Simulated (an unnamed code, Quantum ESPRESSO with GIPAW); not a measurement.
# C_Q, η_Q and the second-order shift of 17O in VCl3O

A plane-wave PAW calculation (PBEsol, the unnamed code) gives this electric field gradient, in 10²¹ V/m² and Cartesian axes, at one O site of VCl3O (atom 17; non-bridging on V; site symmetry m):

```
     -2.0795        0.0000        0.0600
      0.0000        1.0213        0.0000
      0.0600        0.0000        1.0581
```

17O has spin 5/2, Q = -0.02558 barn and |γ|/2π = 5.7742 MHz/T. The cell is the Pnma form of a database entry, atoms relaxed, static and at 0 K. 

**Task.** Find C_Q, η_Q and ν_Q, and the shift and width of the central transition under fast MAS at 9.4 T and 18.8 T.

1. The tensor is symmetric and traceless. Its eigenvalues, ordered by size, are V_xx = 1.0213, V_yy = 1.0592 and V_zz = -2.0806.

2. η_Q = (V_xx − V_yy)/V_zz = 0.018.

3. C_Q = eQV_zz/h. One unit of 10²¹ V/m² with one barn gives 24.18 MHz, so C_Q = 24.18 × −0.02558 × −2.0806 = 1.287 MHz. A spectrum shows its size, not its sign.

4. ν_Q = 3C_Q/[2I(2I−1)] = 0.193 MHz in size, and P_Q = |C_Q|√(1 + η²/3) = 1.287 MHz.

5. The resonances lie at ν0 = 54.28 and 108.56 MHz, so ν_Q/ν0 is 0.004 at most and second order holds. The centre of gravity moves by δ_Q = −(3/40)(P_Q/ν0)² F × 10⁶ ppm, with F = [I(I+1) − 3/4]/[I²(2I−1)²] = 0.08: -3.37 ppm at 9.4 T and -0.843 ppm at 18.8 T.

6. Summing the second-order term over orientations gives a full width of 7.27 ppm (0.39 kHz) and 1.82 ppm (0.20 kHz). In ppm both fall as 1/B²: (9.4/18.8)² = 0.250. The spinning rate must pass the static width for this shape to show cleanly.

Measured cost: 3.8 s on 8 threads of Arm Neoverse V2, shared host (unnamed code, SCF and fields at the nuclei, PBEsol, VCl3O, 20 atoms, k-mesh 5×3×2, cutoff 420 eV).

[Banner, clock, file and message-heading lines were taken out of the pw.x and gipaw.x logs.]

[Logs are printed without paths, hosts, clocks, repeated set-up lines and the standing remarks that a program may print on its own settings, such as how far it seeks lower states.]

[Hosts, paths, dates, database ids (printed as entryN), source tags and the programs' standing remarks are cut or masked in the printed files.]

[This study's Quantum ESPRESSO runs used a patched development version (8.0dev).]
